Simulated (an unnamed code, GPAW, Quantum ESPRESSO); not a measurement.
# The (210) face of bcc Be (24-atom slab): surface electronic structure, part 6 of 7

Wanted: the bands by layer, the work function or ionisation potential, and valence spectra of the (210) face of bcc Be (24-atom slab).

unnamed code, Quantum ESPRESSO 7.5 and GPAW 26.7.0; DFT, LDA, plane-wave PAW, default files, scalar-relativistic (the session's first sound run).

So far, work function, upper face (eV): step 3 (relaxing the atoms, LDA) 4.78; step 4 (bands by layer, LDA) 4.75; step 6 (Quantum ESPRESSO: planar potential) 4.75.

This is not the structure that Be takes at ambient pressure and room temperature (hexagonal, No. 194); it is a model or a phase of other conditions.

## (9) The same cell in GPAW

This step: DFT, LDA, PAW datasets of GPAW, plane waves, scalar-relativistic (GPAW 26.7.0).

GPAW, with its own PAW datasets and plane waves, is a further check on the main run's cell.

The input, run.py:

```python
import json
import numpy as np
from ase import Atoms
from ase.parallel import paropen
from gpaw import GPAW, PW, FermiDirac, Mixer, MixerDif, setup_paths

atoms = Atoms(['Be', 'Be', 'Be', 'Be', 'Be', 'Be', 'Be', 'Be', 'Be', 'Be', 'Be', 'Be', 'Be', 'Be', 'Be', 'Be', 'Be', 'Be', 'Be', 'Be', 'Be', 'Be', 'Be', 'Be'],
              cell=[[2.506242, 0.0, 0.0], [0.0, 5.604127, 0.0], [0.0, 0.0, 26.889493]],
              scaled_positions=[[1.0, 0.701061, 0.731402], [0.5, 0.405059, 0.718307], [1.0, 0.096748, 0.697191], [0.5, 0.804582, 0.673539], [1.0, 0.505212, 0.654113], [0.5, 0.205645, 0.634041], [1.0, 0.912502, 0.613349], [0.5, 0.616667, 0.593786], [1.0, 0.316667, 0.572945], [0.5, 0.016667, 0.552103], [1.0, 0.716667, 0.531262], [0.5, 0.416667, 0.510421], [1.0, 0.116667, 0.489579], [0.5, 0.816667, 0.468738], [1.0, 0.516667, 0.447897], [0.5, 0.216667, 0.427055], [1.0, 0.916667, 0.406214], [0.5, 0.620831, 0.386651], [1.0, 0.327689, 0.365959], [0.5, 0.028122, 0.345887], [1.0, 0.728752, 0.326461], [0.5, 0.436585, 0.302809], [1.0, 0.128274, 0.281693], [0.5, 0.832272, 0.268598]],
              pbc=(True, True, True))
params = dict(mode=PW(420),
              xc='LDA',
              kpts={'size': (14, 8, 1), 'gamma': True},
              occupations=FermiDirac(0.05),
              nbands=-18,
              maxiter=200,
              txt='gs.txt',
              mixer=Mixer(0.05, 8, 80))
atoms.calc = calc = GPAW(**params)
atoms.get_potential_energy()
ef = calc.get_fermi_level()
nk, ns = len(calc.get_ibz_k_points()), calc.get_number_of_spins()
out = dict(free=atoms.get_potential_energy(force_consistent=True), ef=ef, nel=calc.get_number_of_electrons(), cell=atoms.cell[:], frac=atoms.get_scaled_positions(wrap=False),
           eig=[[calc.get_eigenvalues(k, s) for k in range(nk)] for s in range(ns)], forces=atoms.get_forces(apply_constraint=False))
out['v'] = calc.get_electrostatic_potential().mean(axis=(0, 1))
out['site_potential'] = calc.get_atomic_electrostatic_potentials()
dos = calc.dos(shift_fermi_level=False)
e = ef + np.arange(-30, 12, 0.05)
out['e'], out['dos'] = e - ef, dos.raw_dos(e, width=0.15)
kpts = [[0.5, 0.0, 0.0], [0.458333, 0.0, 0.0], [0.416667, 0.0, 0.0], [0.375, 0.0, 0.0], ..., [0.5, 0.083333, 0.0]]  # list cut here
bands = calc.fixed_density(kpts=kpts, symmetry='off', txt='bands.txt', convergence={'bands': -4})
out['band_e'] = [[bands.get_eigenvalues(k, s) for k in range(len(kpts))] for s in range(ns)]
bands.write('bands.gpw', mode='all')
with paropen('out.json', 'w') as f:
    json.dump(out, f, default=lambda a: a.tolist())
```

Command:

```sh
$ OMP_NUM_THREADS=1 mpirun -n 4 gpaw python run.py > run.log
```

Numbers of over 12 decimals in the logs are rounded to 6 here.

What it wrote:

```text
__  _  _
 | _ |_)|_||  |
 |__||  | ||/\| - 26.7.0

units:  Angstrom and eV
cores:  4
OpenMP: True

Versions:

Paths:

Git-hashes:

OMP_NUM_THREADS: 1

Environment variables:
  GPAW_CPUPY:          False
  GPAW_DEBUG:          False
  GPAW_MPI_BACKEND:    cgpaw
  GPAW_MPI_OPTIONS:    None
  GPAW_NO_C_EXTENSION: False
  GPAW_NO_GPU_MPI:     False
  GPAW_TRACE:          False
  GPAW_USE_GPUS:       False

Input parameters:
  mode=PW(ecut=420.0),
  kpts=MonkhorstPack(size=(14, 8, 1), gamma=True),
  maxiter=200,
  mixer=Pulay(name='pulay', nmaxold=8, beta=0.05, weight=80, sigma=0.015, g_ss=None),
  nbands=-18,
  occupations=Occupations(name='fermi-dirac', width=0.05, fixmagmom=False),
  xc=XC(name='LDA')

Diagonalizing LCAO Hamiltonian
Converting LCAO to pw mode
    .-----.
   /|     |
  / |     |
 *  |     |
 |  |     |
 |  |     |
 |  |     |
 |  |     |
 |  |     |
 |  |     |
 | Be     |
 |  |Bee  |
 |  |     |
 BeBee    |
 |  |Be   |
 |  | Be  |
 |Bee     |
 |  |     |
 |  Beee  |
 Be |     |
 | Bee    |
 |  |Bee  |
 |  |     |
 |Bee     |
 |  |     |
 |  Beee  |
 Be |     |
 |  |     |
 |  |     |
 |  |     |
 |  |     |
 |  |     |
 |  |     |
 |  .-----.
 | /     /
 |/     /
 *-----*

Atoms  # Å, Bohr magnetons
|    | symbol |        x |        y |         z |    initial magnetic moments |
|----|--------|----------|----------|-----------|-----------------------------|
|  0 |     Be | 2.506242 | 3.928835 | 19.667029 | ( 0.0000,  0.0000,  0.0000) |
|  1 |     Be | 1.253121 | 2.270002 | 19.314911 | ( 0.0000,  0.0000,  0.0000) |
|  2 |     Be | 2.506242 | 0.542188 | 18.747113 | ( 0.0000,  0.0000,  0.0000) |
|  3 |     Be | 1.253121 | 4.508980 | 18.111122 | ( 0.0000,  0.0000,  0.0000) |
|  4 |     Be | 2.506242 | 2.831272 | 17.588767 | ( 0.0000,  0.0000,  0.0000) |
|  5 |     Be | 1.253121 | 1.152461 | 17.049041 | ( 0.0000,  0.0000,  0.0000) |
|  6 |     Be | 2.506242 | 5.113777 | 16.492644 | ( 0.0000,  0.0000,  0.0000) |
|  7 |     Be | 1.253121 | 3.455880 | 15.966604 | ( 0.0000,  0.0000,  0.0000) |
|  8 |     Be | 2.506242 | 1.774642 | 15.406201 | ( 0.0000,  0.0000,  0.0000) |
|  9 |     Be | 1.253121 | 0.093404 | 14.845770 | ( 0.0000,  0.0000,  0.0000) |
| 10 |     Be | 2.506242 | 4.016293 | 14.285366 | ( 0.0000,  0.0000,  0.0000) |
| 11 |     Be | 1.253121 | 2.335055 | 13.724962 | ( 0.0000,  0.0000,  0.0000) |
| 12 |     Be | 2.506242 | 0.653817 | 13.164531 | ( 0.0000,  0.0000,  0.0000) |
| 13 |     Be | 1.253121 | 4.576706 | 12.604127 | ( 0.0000,  0.0000,  0.0000) |
| 14 |     Be | 2.506242 | 2.895467 | 12.043723 | ( 0.0000,  0.0000,  0.0000) |
| 15 |     Be | 1.253121 | 1.214229 | 11.483292 | ( 0.0000,  0.0000,  0.0000) |
| 16 |     Be | 2.506242 | 5.137118 | 10.922889 | ( 0.0000,  0.0000,  0.0000) |
| 17 |     Be | 1.253121 | 3.479216 | 10.396849 | ( 0.0000,  0.0000,  0.0000) |
| 18 |     Be | 2.506242 | 1.836411 |  9.840452 | ( 0.0000,  0.0000,  0.0000) |
| 19 |     Be | 1.253121 | 0.157599 |  9.300726 | ( 0.0000,  0.0000,  0.0000) |
| 20 |     Be | 2.506242 | 4.084019 |  8.778371 | ( 0.0000,  0.0000,  0.0000) |
| 21 |     Be | 1.253121 | 2.446678 |  8.142380 | ( 0.0000,  0.0000,  0.0000) |
| 22 |     Be | 2.506242 | 0.718864 |  7.574582 | ( 0.0000,  0.0000,  0.0000) |
| 23 |     Be | 1.253121 | 4.664158 |  7.222464 | ( 0.0000,  0.0000,  0.0000) |

Unit cell  # Å
| periodic |        x |        y |         z |   lengths |    angles |
|----------|----------|----------|-----------|-----------|-----------|
|      yes | 2.506242 | 0.000000 |  0.000000 |  2.506242 | 90.000000 |
|      yes | 0.000000 | 5.604127 |  0.000000 |  5.604127 | 90.000000 |
|      yes | 0.000000 | 0.000000 | 26.889493 | 26.889493 | 90.000000 |

Number of symmetries: 2
Symmetry operations  # r_c * U_cc + t_c -> r_c
|   | kind |            matrix            |
|---|------|------------------------------|
| 0 |  E   |  1, 0, 0,  0, 1, 0,  0, 0, 1 |
| 1 |  σ   | -1, 0, 0,  0, 1, 0,  0, 0, 1 |

BZ-sampling:
  Number of BZ points: 112
  Number of IBZ points: 40

  Monkhorst-Pack size: [14, 8, 1]
  Monkhorst-Pack shift: [0.035714, 0.0625, 0.0]

K-points  # in reciprocal-cell coordinates
|     |                                coordinates |     weight |
|-----|--------------------------------------------|------------|
|   0 | (  0.00000000,   0.00000000,   0.00000000) | 0.00892857 |
|   1 | (  0.00000000,   0.12500000,   0.00000000) | 0.01785714 |
|   2 | (  0.00000000,   0.25000000,   0.00000000) | 0.01785714 |
|   3 | (  0.00000000,   0.37500000,   0.00000000) | 0.01785714 |
|   4 | (  0.00000000,   0.50000000,   0.00000000) | 0.00892857 |
|   5 | (  0.07142857,   0.00000000,   0.00000000) | 0.01785714 |
|   6 | (  0.07142857,   0.12500000,   0.00000000) | 0.03571429 |
|   7 | (  0.07142857,   0.25000000,   0.00000000) | 0.03571429 |
|   8 | (  0.07142857,   0.37500000,   0.00000000) | 0.03571429 |
|   9 | (  0.07142857,   0.50000000,   0.00000000) | 0.01785714 |
| ... |                                            |            |
|  39 | (  0.50000000,   0.50000000,   0.00000000) | 0.00892857 |

Plane wave coefficients: 7440
Cutoff: 420.0 eV

Spin-components: 1 (collinear spins)
Bands:           42
Projectors:      72
Spin-degeneracy: 2
Datatype:        complex128

  Storage: CPU
  Wave functions: 198_885_120 bytes (49_721_280 per core)
  Projectors: 146_796_160 bytes (36_699_040 per core)

Parallelization:
  kpt:    4
  domain: 1
  band:   1

Density:
  Valence electrons: 48.0
  Components: 1
  Grid points: [ 12  27 128]
  Charge: 0.0  # |e|

Potential:
  Grid points: [ 12  27 128]

species:
  Be:
    name:    Beryllium
    Z:       4.0
    valence: 2
    core:    2
    charge:  0.0  # [|e|]
    file:    Be.LDA.gz
    compensation charges:
      type: gauss
      rc: 0.25  # [Å]
      lmax: 2
    cutoffs:
      filter: 1.42  # [Å]
      core: 1.84  # [Å]
    projectors
    | kind |    occ | energy [eV] | rcut [Å] |
    |------|--------|-------------|----------|
    |   2s |  2.000 |      -5.600 |    0.794 |
    |   2p |  0.000 |      -2.099 |    0.794 |
    |    s |        |      21.612 |    0.794 |

    Using partial waves for Be as LCAO basis

Reference energy: -9436.522707  # eV

eigensolver:
  PPCG
  Converge bands: occupied
  niter=2

density mixing:
  Pulay-Mixer
  Linear mixing parameters: 0.05
  Old densities: 8
  Fourier metric: weight=80, sigma=0.015

occupation numbers:
  Fermi-Dirac:
    width: 0.0500  # eV

poisson solver:
  ecut: 3360.0  # eV

xc functional:
  name: None

convergence criteria:
- Maximum [total energy] change in last 3 cyles: 0.0005 eV / valence electron
- Maximum integral of absolute [dens]ity change: 0.0001 electrons / valence electron
- Maximum integral of absolute [eigenst]ate change: 4e-08 eV^2 / valence electron
maximum number of iterations: 200

SCF iterations
|iter     |      energy | eigst |  dens |
|---------|-------------|-------|-------|
|iter:   1|  -96.834854 | +0.24 |       |
|iter:   2|  -96.258582 | -1.08 | -1.11 |
|iter:   3|  -95.726398 | -2.34 | -1.17 |
|iter:   4|  -95.267733 | -2.26 | -1.26 |
|iter:   5|  -95.205375 | -2.39 | -1.42 |
|iter:   6|  -95.196456 | -3.45 | -1.70 |
|iter:   7|  -95.259790 | -3.22 | -1.77 |
|iter:   8|  -95.244502 | -3.99 | -2.07 |
|iter:   9|  -95.242544c| -5.02 | -2.19 |
|iter:  10|  -95.252897c| -4.38 | -2.21 |
|iter:  11|  -95.252762c| -5.59 | -2.68 |
|iter:  12|  -95.253546c| -5.38 | -2.73 |
|iter:  13|  -95.253552c| -6.69 | -3.12 |
|iter:  14|  -95.253640c| -6.25 | -3.16 |
|iter:  15|  -95.253642c| -7.66c| -3.70 |
|iter:  16|  -95.253642c| -7.54c| -3.75 |
|iter:  17|  -95.253642c| -8.17c| -4.05c|

Converged in 17 steps
Energy contributions relative to reference atoms: (reference = -9436.522707)

Energy contributions:
  Kinetic:          73.655739
  Coulomb:         -29.338792
  Zero:             -1.398694
  External:          0.000000
  Xc:             -138.163574
  Entropy:          -0.016641
  Spinorbit:         0.000000
  ----------------------------
  Free energy:     -95.261963
  Extrapolated:    -95.253642

dipole moment: (-31.867300, -9.031952, -0.001283)  # |e|*Ang

Fermi level: 1.502
Eigenvalues  # (at kpt = [0.000, 0.000, 0.000])
| band index |      eig [eV] | occ [0-2] |
|------------|---------------|-----------|
|          0 |       -10.165 |     2.000 |
|        ... |               |           |
|         15 |        -3.113 |     2.000 |
|         16 |        -3.047 |     2.000 |
|         17 |        -2.248 |     2.000 |
|         18 |        -1.469 |     2.000 |
|         19 |        -0.973 |     2.000 |
|         20 |        -0.530 |     2.000 |
|         21 |        -0.078 |     2.000 |
|         22 |         0.769 |     2.000 |
|         23 |         2.033 |     0.000 |
|         24 |         2.907 |     0.000 |
|         25 |         3.742 |     0.000 |
|         26 |         4.257 |     0.000 |
|         27 |         4.478 |     0.000 |
|         28 |         5.057 |     0.000 |
|         29 |         5.152 |     0.000 |
|         30 |         5.258 |     0.000 |
|        ... |               |           |
|         41 |         7.429 |     0.000 |

No gap
No difference between direct/indirect transitions

Forces  # eV/Ang
|       x |        y |        z |
|---------|----------|----------|
| 0.00000 |  0.00561 |  0.07173 |  # Be   0
| 0.00000 | -0.00365 |  0.02771 |  # Be   1
| 0.00000 |  0.00412 |  0.01202 |  # Be   2
| 0.00000 |  0.02965 | -0.00105 |  # Be   3
| 0.00000 | -0.01643 | -0.02738 |  # Be   4
| 0.00000 | -0.00882 | -0.00016 |  # Be   5
| 0.00000 |  0.02882 | -0.03878 |  # Be   6
| 0.00000 | -0.04602 | -0.18758 |  # Be   7
| 0.00000 | -0.05347 | -0.03832 |  # Be   8
| 0.00000 |  0.00700 | -0.09814 |  # Be   9
| 0.00000 |  0.03229 |  0.07832 |  # Be  10
| 0.00000 |  0.01697 | -0.00129 |  # Be  11
| 0.00000 | -0.01696 |  0.00125 |  # Be  12
| 0.00000 | -0.03229 | -0.07835 |  # Be  13
| 0.00000 | -0.00699 |  0.09813 |  # Be  14
| 0.00000 |  0.05347 |  0.03833 |  # Be  15
| 0.00000 |  0.04598 |  0.18759 |  # Be  16
| 0.00000 | -0.02878 |  0.03884 |  # Be  17
| 0.00000 |  0.00881 |  0.00023 |  # Be  18
| 0.00000 |  0.01640 |  0.02748 |  # Be  19
| 0.00000 | -0.02969 |  0.00112 |  # Be  20
| 0.00000 | -0.00410 | -0.01190 |  # Be  21
| 0.00000 |  0.00360 | -0.02763 |  # Be  22
| 0.00000 | -0.00555 | -0.07161 |  # Be  23

```

Hardware: 4 MPI ranks of Arm Neoverse V1, shared host.

This step gave:

| Item | Value |
| --- | --- |
| free energy | -95.2620 eV |
| Fermi energy | 1.502 eV |
| work function, upper face | 4.743 eV |
| work function, lower face | 4.743 eV |
| DOS at the Fermi level | 2.007 states/eV/cell |

A(k,E), total over k along the path and E. Zero: Fermi level.

Ten even steps from '_' (0.37 eV⁻¹) to '@' (7.40 eV⁻¹), each cell a mean:
```
::==========--::--====------::::----======--==------==++++++********++::::
++++======--::--==--::::::::==----::::::::==++##++****==++##++**++====++++
%%##++++==--====::::..____..::--::::::::::--==**##**++++==++%%####**####%%
@@@@##**==----....::..........::--::....::::::--++========**##%%##%%@@@@@@
==++**----..____--....________..::----------------========--------========
____..--::....::::______........__............::----========--..__________
________::::--::..____________....________......____....::::..--__________
________..--::==..................::::::--::::--____..::::______--________
______..::::==--::....________..::............::==::--::::........--______
__..::------==::::::::::::::::::::::::::::----==++==::--::..::::--::--..__
----==------::::::::::::::--::....::::::::::----==++==::....____..--------
++++++==--==::....::::::::....::--------------==++%%**----::----::::--++++
++==----++--................::--::::::----------==++##++--::::::::--++++++
++**++====----::............::..::::----::::--==--..==++====--========++++
%%**++**==..::----::......::::::..::------====::__::::##==--========++##%%
####****----::..::--------..::::----------::....::::..--##==----==++****##
**####====--::--::..::::::==::--::::........::::..__..::**##****##%%%%##**
::--**++------::::----::::::--::--::::::::--..____::::..--######%%##==::::
----::==++----==--::::::::::..--::........____..::....--::++%%%%**==------
----....--++==::--====------==--..________..::::....::..----##**====------
==..__....::++==--::::--------..__..::::::::..__..::..--::==..::--========
::..____......==++==--------....::....________::::__::::--..________..::::
```
Columns: k along the path (Å⁻¹) from 0 to 3.63 (not evenly spaced); rows upwards: E (eV) from -7.7 to 2.97.

Peaks of A(k,E) at the labelled points: for each region the eleven nearest the zero at most, each over 6 % of that point's highest, and the highest may be left out; weight and spread sum the levels within three half widths or 0.3 eV, so near peaks share levels. Peaks of the spectral function, the first 40 of 127 rows:

```tsv
point	weight on	E (eV)	A (1/eV)	weight near the peak	rms spread of levels (eV)
X	total	-6.76	3.991	4	0.259
X	total	-6	3.906	2	0
X	total	-4.92	6.301	6	0.226
X	total	-4.54	5.803	10	0.421
X	total	-4.12	6.477	8	0.359
X	total	-3.56	4.994	6	0.411
X	total	-2.88	5.783	4	0.105
X	total	-2.08	3.847	2	0
X	total	1.44	8.164	10	0.345
X	total	2.04	6.802	6	0.243
X	top	-6.76	0.559	0.369	0.215
X	top	-6	0.888	0.487	0
X	top	-5.08	1.087	0.838	0.236
X	top	-4.14	1.142	1.197	0.336
X	top	-3.54	0.864	1.23	0.41
X	top	-2.82	2.036	1.482	0.105
X	top	-2.08	1.555	0.856	0
X	top	1.28	1.364	1.095	0.162
X	top	2.04	1.504	1.034	0.15
X	middle	-6.78	1.378	1.998	0.237
X	middle	-6	1.282	0.612	0
X	middle	-4.9	3.353	2.856	0.198
X	middle	-4	2.777	3.344	0.356
X	middle	-3.58	2.17	2.643	0.251
X	middle	-2.96	0.909	1.42	0.319
X	middle	-2.08	0.351	0.12	0
X	middle	1	3.053	4.028	0.249
X	middle	1.48	3.782	4.72	0.341
X	middle	2	2.433	3.301	0.278
Γ	total	-4.58	3.644	3	0.22
Γ	total	-3.76	2.055	1	0
Γ	total	-2.96	2.148	2	0.248
Γ	total	-2.48	2.306	3	0.384
Γ	total	-2.04	2.327	3	0.366
Γ	total	-1.6	2.141	2	0.226
Γ	total	-0.74	1.86	1	0
Γ	total	0.54	1.832	1	0
Γ	total	1.4	1.911	1	0
Γ	total	2.26	2.169	2	0.258
Γ	total	2.9	3.017	2	0.11
```

From the Fermi level. Planar mean, electrostatic potential against z:

```tsv
z (Å)	planar mean, electrostatic potential (eV)
0.0	4.74
0.5	4.74
1.0	4.74
1.5	4.74
2.0	4.74
2.5	4.74
3.0	4.74
3.5	4.74
4.0	4.74
4.5	4.72
5.0	4.67
5.5	4.49
6.0	3.85
6.5	1.80
7.0	-3.62
7.5	-8.08
8.0	-7.26
8.5	-6.61
9.0	-7.61
9.5	-7.90
10.0	-7.89
10.5	-8.13
11.0	-8.10
11.5	-8.02
12.0	-8.01
12.5	-8.00
13.0	-7.95
13.5	-7.90
14.0	-7.88
14.5	-7.87
15.0	-7.90
15.5	-7.99
16.0	-8.18
16.5	-8.12
17.0	-7.99
17.5	-7.97
18.0	-7.51
18.5	-6.61
19.0	-7.37
19.5	-7.76
20.0	-2.08
20.5	2.46
21.0	4.06
21.5	4.55
22.0	4.69
22.5	4.73
23.0	4.74
23.5	4.74
24.0	4.74
24.5	4.74
25.0	4.74
25.5	4.74
26.0	4.74
26.5	4.74
```

The DOS has structure finer than the step of the table below, so its rows give means over 0.5 eV, whole bins alone (the curve runs from -12.9 to 3.05 eV). Peaks (eV: height): -3.95: 6.91, -3.35: 6.11, -2.55: 6.24, -1.75: 6.07, -0.65: 4.54, 1.15: 7.85, 2.15: 9.37.

DOS against E, zero at the Fermi level; means over each step:

```tsv
E (eV)	DOS (states/eV/cell)
-12.5	0
-12.0	0.0250
-11.5	0.664
-11.0	1.39
-10.5	1.69
-10.0	2.36
-9.5	2.66
-9.0	3.21
-8.5	3.16
-8.0	3.75
-7.5	3.89
-7.0	4.48
-6.5	4.64
-6.0	5.24
-5.5	5.46
-5.0	6.46
-4.5	6.13
-4.0	6.51
-3.5	5.58
-3.0	5.50
-2.5	5.86
-2.0	4.90
-1.5	4.91
-1.0	3.26
-0.5	3.51
0.0	2.20
0.5	3.54
1.0	6.22
1.5	7.49
2.0	8.25
2.5	7.37
```

Levels are drawn here with a half width of 0.2 eV, so heights of A(k,E) don't compare between steps with other widths.

[end of part 6 of 7]

[Logs are printed without paths, hosts, clocks, repeated set-up lines and the standing remarks that a program may print on its own settings, such as how far it seeks lower states.]

[Hosts, paths, dates, database ids (printed as entryN), source tags and the programs' standing remarks are cut or masked in the printed files.]

[Maps of the electrostatic potential energy from the unnamed code leave out the sawtooth potential of an applied field or a dipole correction, so their vacuum need not be flat; work functions include it.]
